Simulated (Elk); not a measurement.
# Does BaVO3 carry moments in Elk?

Wanted: the moments of BaVO3 and the energy gained by spin polarisation.

Main program and level: Elk 11.2.3 (patched build); PBE with U = 4.10 eV, J = 0.90 eV on V d; all-electron APW+lo, Dirac cores, scalar-relativistic bands.

### 1. The structure

Symmetry: Pm-3m, No. 221, cubic system. The conventional cell has a = 3.982 Å, b = 3.982 Å, c = 3.982 Å, α = 90.00°, β = 90.00°, γ = 90.00°. Nearest to Ba lie 12 O at 2.82 Å. V has 6 O at 1.99 Å nearest. O has 2 V at 1.99 Å and 4 Ba at 2.82 Å nearest. Farther neighbours and most contacts between anions are not listed.

Structure file:

```cif
data_structure
_symmetry_space_group_name_H-M 'Pm-3m'
_symmetry_Int_Tables_number 221
_cell_length_a 3.9825
_cell_length_b 3.9825
_cell_length_c 3.9825
_cell_angle_alpha 90.000
_cell_angle_beta 90.000
_cell_angle_gamma 90.000
_cell_volume 63.16
loop_
_atom_site_label
_atom_site_type_symbol
_atom_site_symmetry_multiplicity
_atom_site_Wyckoff_symbol
_atom_site_fract_x
_atom_site_fract_y
_atom_site_fract_z
_atom_site_occupancy
Ba1 Ba 1 a 0.00000 0.00000 0.00000 1
V1 V 1 b 0.50000 0.50000 0.50000 1
O1 O 3 c 0.50000 0.00000 0.50000 1
```

The cell comes from a database of computed structures and need not be the stable phase.

### 2. Order 1, typed as ferro +

Parallel moments need no larger cell; this start tests for a ferromagnetic state only. A Hubbard term is added for the open shell, at a value in common use.

Moments are seeded by fields in the spheres (the last three columns under atoms), set against the wanted direction and reduced each loop.

elk.in

```
tasks
  0
  33
  73

xctype
  20

rgkmax
  7.0

nempty
  12

swidth
  0.005

reducebf
  0.6

epsengy
  1e-05

maxscl
  100

lmaxi
  3

spinpol
  .true.

sppath
  './'

avec
  7.52580594543 0.00000000000 0.00000000000
  0.00000000000 7.52580594543 0.00000000000
  0.00000000000 0.00000000000 7.52580594543

atoms
  3
  'Ba.in'
  1
  0.0000000000 0.0000000000 0.0000000000   0.000000 0.000000 0.000000
  'V.in'
  1
  0.5000000000 0.5000000000 0.5000000000   0.000000 0.000000 -0.200000
  'O.in'
  3
  0.5000000000 0.0000000000 0.5000000000   0.000000 0.000000 0.000000
  0.0000000000 0.5000000000 0.5000000000   0.000000 0.000000 0.000000
  0.5000000000 0.5000000000 0.0000000000   0.000000 0.000000 0.000000

ngridk
  6 6 6

dft+u
  1 1
  2 2 0.150672 0.033074

plot3d
  0 0 0
  1 0 0
  0 1 0
  0 0 1
  20 20 20
```

The run is started by

```sh
$ OMP_NUM_THREADS=4 elk
```

Numbers of over 12 decimals in the logs are rounded to 6 here.

What it wrote:

```text
Warning(gndstate): forces or DFT+U at lmaxo under 8 : 6
  [figures from our tests cut]: type lmaxo 8 and lmaxapw 10

--- INFO.OUT ---
┌─────────────────────────┐
│ Elk code version 11.2.3 │
└─────────────────────────┘

All units are atomic (Hartree, Bohr, etc.)

┌─────────────────────────────────────────────────┐
│ Ground-state run starting from atomic densities │
└─────────────────────────────────────────────────┘

Lattice vectors :
   7.525805945       0.000000000       0.000000000
   0.000000000       7.525805945       0.000000000
   0.000000000       0.000000000       7.525805945

Reciprocal lattice vectors :
  0.8348853734       0.000000000       0.000000000
   0.000000000      0.8348853734       0.000000000
   0.000000000       0.000000000      0.8348853734

Unit cell volume      :    426.2447543
Brillouin zone volume :   0.5819431464

Muffin-tin inner radius fraction :   0.1000000000E-01

Nuclei treated as point charges

Species : 1 (Ba)
 parameters loaded from : Ba.in
 name : barium
 nuclear charge    :   -56.00000000
 electronic charge :    56.00000000
 atomic mass :    250331.8071
 muffin-tin radius :    2.800000000
 number of radial points in muffin-tin :   1393
 inner part over the whole radius :   0.9950032293E-02
 number on inner part of muffin-tin    :    996
 approximate nuclear radius :   0.9171481901E-04
 number of mesh points to nuclear radius :    504
 atomic positions (lattice), magnetic fields (Cartesian) :
  1 :   0.00000000  0.00000000  0.00000000    0.00000000  0.00000000  0.00000000

Species : 2 (V)
 parameters loaded from : V.in
 name : vanadium
 nuclear charge    :   -23.00000000
 electronic charge :    23.00000000
 atomic mass :    92860.67382
 muffin-tin radius :    2.121658842
 number of radial points in muffin-tin :    993
 inner part over the whole radius :   0.9973880535E-02
 number on inner part of muffin-tin    :    697
 approximate nuclear radius :   0.6897515165E-04
 number of mesh points to nuclear radius :    329
 atomic positions (lattice), magnetic fields (Cartesian) :
  1 :   0.50000000  0.50000000  0.50000000    0.00000000  0.00000000 -0.20000000

Species : 3 (O)
 parameters loaded from : O.in
 name : oxygen
 nuclear charge    :   -8.000000000
 electronic charge :    8.000000000
 atomic mass :    29165.12205
 muffin-tin radius :    1.591244131
 number of radial points in muffin-tin :    593
 inner part over the whole radius :   0.9850562725E-02
 number on inner part of muffin-tin    :    406
 approximate nuclear radius :   0.5115538663E-04
 number of mesh points to nuclear radius :    174
 atomic positions (lattice), magnetic fields (Cartesian) :
  1 :   0.50000000  0.00000000  0.50000000    0.00000000  0.00000000  0.00000000
  2 :   0.00000000  0.50000000  0.50000000    0.00000000  0.00000000  0.00000000
  3 :   0.50000000  0.50000000  0.00000000    0.00000000  0.00000000  0.00000000

Total number of atoms per unit cell :    5
Total muffin-tin volume :    182.5888571
 ratio of muffin-tin to unit cell volume :   0.4283662269

Spin treatment :
 spin-polarised
 global magnetic field (Cartesian) :    0.000000000       0.000000000       0.000000000
 collinear magnetisation in z-direction

Number of Bravais lattice symmetries :   48
Number of crystal symmetries         :   48
Crystal has inversion symmetry
Real symmetric eigensolver will be used

k-point grid :      6     6     6
k-point offset :    0.000000000       0.000000000       0.000000000
k-point set is reduced with full crystal symmetry group
Total number of k-points :       20

Muffin-tin radius times maximum |G+k| :    7.000000000
 using average radius
Maximum |G+k| for APW functions       :    3.609962626
Maximum (1/2)|G+k|²                   :    6.515915079
Maximum |G| for potential and density :    12.00000000
Constant for pseudocharge density :    8
 order of it for each species :   15  15  15
 order of it for pair densities of each species (exact exchange by exxq0 0: 15) :   15  12   5
Radial integration step length :    1

G-vector grid sizes :     30    30    30
Number of G-vectors :    12533

Maximum angular momentum used for
 APW functions            :    8
 outer part of muffin-tin :    6
 inner part of muffin-tin :    3

Total nuclear charge    :   -103.0000000
Total core charge       :    52.00000000
Total valence charge    :    51.00000000
Total excess charge     :    0.000000000
Total electronic charge :    103.0000000

Effective Wigner radius, rₛ :   0.9959657513

Number of empty states         :     60
Total number of valence states :    172
Total number of core states    :     52

Third-order local-orbitals added for an l without core states : T
Total number of local-orbitals :     60

Exchange-correlation functional :     20     0     0
 Perdew-Burke-Ernzerhof, Phys. Rev. Lett. 77, 3865 (1996)
 gradient requirement :    1
 generalised gradient approximation (GGA)

DFT+U calculation
 fully localised limit (FLL)
 see Phys. Rev. B 52, R5467 (1995)
 species : 2 (V), l = 2, U =   0.15067200, J =   0.03307400

Smearing type :    3
 Fermi-Dirac
Smearing width :   0.5000000000E-02
Effective electronic temperature (K) :    1578.875124

Mixing type :    3
 Broyden mixing, J. Phys. A: Math. Gen. 17, L317 (1984)

Kohn-Sham potential initialised from atomic data

┌──────────────────────────────┐
│ Self-consistent loop started │
└──────────────────────────────┘

┌─────────────────┐
│ Loop number : 1 │
└─────────────────┘

Energies :
 Fermi                       :     0.216154
 sum of occupied eigenvalues :     -5679.9525283583
 electron kinetic            :      9870.5380026683
 core electron kinetic       :      9474.6262506233
 Coulomb                     :     -18916.386664598
 Coulomb potential           :     -15194.964917632
 nuclear-nuclear             :     -990.23680940208
 electron-nuclear            :     -20677.313131338
 Hartree                     :      2751.1632761423
 Madelung                    :     -11318.904205782
 xc potential                :     -355.48905528636
 xc effective B-field        :    -0.21488988678728E-01
 external B-field            :      0.000000
 exchange                    :     -264.82922580924
 correlation                 :     -4.895817
 DFT+U                       :     0.20576710497624E-01
 electron entropic           :    -0.38908084864946E-02
 total energy                :     -9315.5570192915
 (external B-field energy excluded from total)

Density of states at Fermi energy :    46.73783357
 (states/Hartree/unit cell)

Estimated indirect band gap :   0.1170416967E-01
 from k-point 13 to k-point 3
Estimated direct band gap   :   0.1801169815E-01
 at k-point 12

Charges :
 core                        :    52.00000000
[...]
total in muffin-tins        :   0.8274155784
 total moment                :   0.9963106190

┌─────────────────┐
│ Loop number : 2 │
└─────────────────┘

Energies :
 Fermi                       :     0.230095
 sum of occupied eigenvalues :     -5679.8581944326
 electron kinetic            :      9871.7164218515
 core electron kinetic       :      9475.7711647867
 Coulomb                     :     -18916.234392453
 Coulomb potential           :     -15195.159289140
 nuclear-nuclear             :     -990.23680940208
 electron-nuclear            :     -20676.796641452
 Hartree                     :      2750.7990584011
 Madelung                    :     -11318.654747883
 xc potential                :     -356.38144948916
 xc effective B-field        :    -0.21717703657823E-01
 external B-field            :      0.000000
 exchange                    :     -264.81851235784
 correlation                 :     -4.895405
 DFT+U                       :     0.19333051324676E-01
 electron entropic           :    -0.38041588547281E-02
 total energy                :     -9314.2163589930
 (external B-field energy excluded from total)

Density of states at Fermi energy :    46.02626360
 (states/Hartree/unit cell)

Estimated indirect band gap :   0.1175110119E-01
 from k-point 13 to k-point 3
Estimated direct band gap   :   0.1813897603E-01
 at k-point 12

Charges :
 core                        :    52.00000000
 valence                     :    51.00000000
 interstitial                :    6.705781339
 muffin-tins (core leakage)
  species : 1 (Ba)
   atom 1                    :    53.61678950     (  0.5240859672E-05)
  species : 2 (V)
   atom 1                    :    19.70385275     ( -0.2121679472E-06)
  species : 3 (O)
   atom 1                    :    7.657858806     ( -0.1502452593E-06)
   atom 2                    :    7.657858806     ( -0.1502452593E-06)
   atom 3                    :    7.657858806     ( -0.1502452593E-06)
 total in muffin-tins        :    96.29421866
 total calculated charge     :    102.9994950
 total charge                :    103.0000000
 error                       :   0.5049618952E-03

Moments :
 interstitial                :   0.1800315752
 muffin-tins
  species : 1 (Ba)
   atom 1                    :   0.1171015742E-01
  species : 2 (V)
   atom 1                    :   0.8558209459
  species : 3 (O)
   atom 1                    :  -0.1589905725E-01
   atom 2                    :  -0.1589905725E-01
   atom 3                    :  -0.1589905725E-01
 total in muffin-tins        :   0.8198339316
 total moment                :   0.9998655068

RMS change in Kohn-Sham potential (target) :    2.957580717     (  0.1000000000E-05)
Absolute change in total energy (target)   :    1.340660298     (  0.1000000000E-04)

[... loops 3 to 24 left out ...]

┌──────────────────┐
│ Loop number : 25 │
└──────────────────┘

Energies :
 Fermi                       :     0.315227
 sum of occupied eigenvalues :     -5666.2037808894
 electron kinetic            :      9872.9631056924
 core electron kinetic       :      9474.0700730971
 Coulomb                     :     -18918.141809645
 Coulomb potential           :     -15188.156714881
 nuclear-nuclear             :     -990.23680940208
 electron-nuclear            :     -20687.327158330
 Hartree                     :      2759.4221580867
 Madelung                    :     -11324.063452205
 xc potential                :     -350.97656935249
 xc effective B-field        :    -0.33602528034230E-01
 external B-field            :      0.000000
 exchange                    :     -264.56400769591
 correlation                 :     -4.916675
 DFT+U                       :     0.47039493775855E-01
 electron entropic           :    -0.37741015280723E-02
 total energy                :     -9314.6161213853
 (external B-field energy excluded from total)

Density of states at Fermi energy :    45.00708940
 (states/Hartree/unit cell)

Estimated indirect band gap :   0.1524856757E-01
 from k-point 13 to k-point 8
Estimated direct band gap   :   0.1874260877E-01
 at k-point 12

Charges :
 core                        :    52.00000000
 valence                     :    51.00000000
 interstitial                :    7.052896964
 muffin-tins (core leakage)
  species : 1 (Ba)
   atom 1                    :    53.80035720     (  0.5092601455E-05)
  species : 2 (V)
   atom 1                    :    20.78345454     ( -0.2123378646E-06)
  species : 3 (O)
   atom 1                    :    7.121097098     ( -0.1469017610E-06)
   atom 2                    :    7.121097098     ( -0.1469017610E-06)
   atom 3                    :    7.121097098     ( -0.1469017610E-06)
 total in muffin-tins        :    95.94710304
 total calculated charge     :    102.9997221
 total charge                :    103.0000000
 error                       :   0.2779065291E-03

Moments :
 interstitial                :   0.1087656834
 muffin-tins
  species : 1 (Ba)
   atom 1                    :  -0.5822925476E-02
  species : 2 (V)
   atom 1                    :    1.097421302
  species : 3 (O)
   atom 1                    :  -0.6682574847E-01
   atom 2                    :  -0.6682574847E-01
   atom 3                    :  -0.6682574847E-01
 total in muffin-tins        :   0.8911211313
 total moment                :   0.9998868147

RMS change in Kohn-Sham potential (target) :   0.2034309243E-06 (  0.1000000000E-05)
Absolute change in total energy (target)   :   0.8971859643E-05 (  0.1000000000E-04)

Convergence targets achieved

┌──────────────────┐
│ Loop number : 26 │
└──────────────────┘

Energies :
 Fermi                       :     0.315227
 sum of occupied eigenvalues :     -5666.2037842902
 electron kinetic            :      9872.9631088671
 core electron kinetic       :      9474.0700715846
 Coulomb                     :     -18918.141815428
 Coulomb potential           :     -15188.156707698
 nuclear-nuclear             :     -990.23680940208
 electron-nuclear            :     -20687.327177284
 Hartree                     :      2759.4221712580
 Madelung                    :     -11324.063461580
 xc potential                :     -350.97658293297
 xc effective B-field        :    -0.33602602357296E-01
 external B-field            :      0.000000
 exchange                    :     -264.56400797585
 correlation                 :     -4.916675
 DFT+U                       :     0.47039591373339E-01
 electron entropic           :    -0.37741015015826E-02
 total energy                :     -9314.6161241924
 (external B-field energy excluded from total)

Density of states at Fermi energy :    45.00708706
 (states/Hartree/unit cell)

Estimated indirect band gap :   0.1524858032E-01
 from k-point 13 to k-point 8
Estimated direct band gap   :   0.1874260422E-01
 at k-point 12

Charges :
 core                        :    52.00000000
 valence                     :    51.00000000
 interstitial                :    7.052896894
 muffin-tins (core leakage)
  species : 1 (Ba)
   atom 1                    :    53.80035719     (  0.5092600844E-05)
  species : 2 (V)
   atom 1                    :    20.78345613     ( -0.2123381009E-06)
  species : 3 (O)
   atom 1                    :    7.121096596     ( -0.1469017055E-06)
   atom 2                    :    7.121096596     ( -0.1469017055E-06)
   atom 3                    :    7.121096596     ( -0.1469017055E-06)
 total in muffin-tins        :    95.94710311
 total calculated charge     :    102.9997221
 total charge                :    103.0000000
 error                       :   0.2779063095E-03

Moments :
 interstitial                :   0.1087659538
 muffin-tins
  species : 1 (Ba)
   atom 1                    :  -0.5822957266E-02
  species : 2 (V)
   atom 1                    :    1.097421521
  species : 3 (O)
   atom 1                    :  -0.6682589926E-01
   atom 2                    :  -0.6682589926E-01
   atom 3                    :  -0.6682589926E-01
 total in muffin-tins        :   0.8911208662
 total moment                :   0.9998868200

┌──────────────────────────────┐
│ Self-consistent loop stopped │
└──────────────────────────────┘

Warning : forces or DFT+U at lmaxo under 8 : 6

Wrote STATE.OUT
```

Run time: 3 min. Hardware: 4 threads of Arm Neoverse V2, shared host; peak memory 0.52 GiB.

Spin moment in the muffin-tin sphere by atom:

```
atom  spin moment in the muffin-tin sphere (μB)
 Ba1                                      -0.01
  V2                                       1.10
  O3                                      -0.07
  O4                                      -0.07
  O5                                      -0.07
```

This step gave:

```yaml
density_of_states_at_the_fermi_level: 1.654 states/eV/cell
moment_between_the_spheres: 0.1088 μB
magnetization: 0.9999 μB
final_state: ferromagnetic
```

After 26 cycles the largest moment stands at 1.10 μB.

(Continued in part 2 of 2.)

[Logs and program files are shortened in this print: banners, set-up blocks, solver, clock and traceback lines can be left out without a mark of their own.]

[Logs are printed without paths, hosts, clocks, repeated set-up lines and the standing remarks that a program may print on its own settings, such as how far it seeks lower states.]

[Hosts, paths, dates, database ids (printed as entryN), source tags and the programs' standing remarks are cut or masked in the printed files.]

[Where a cell is said to come from a database of computed structures, the database is the Materials Project.]
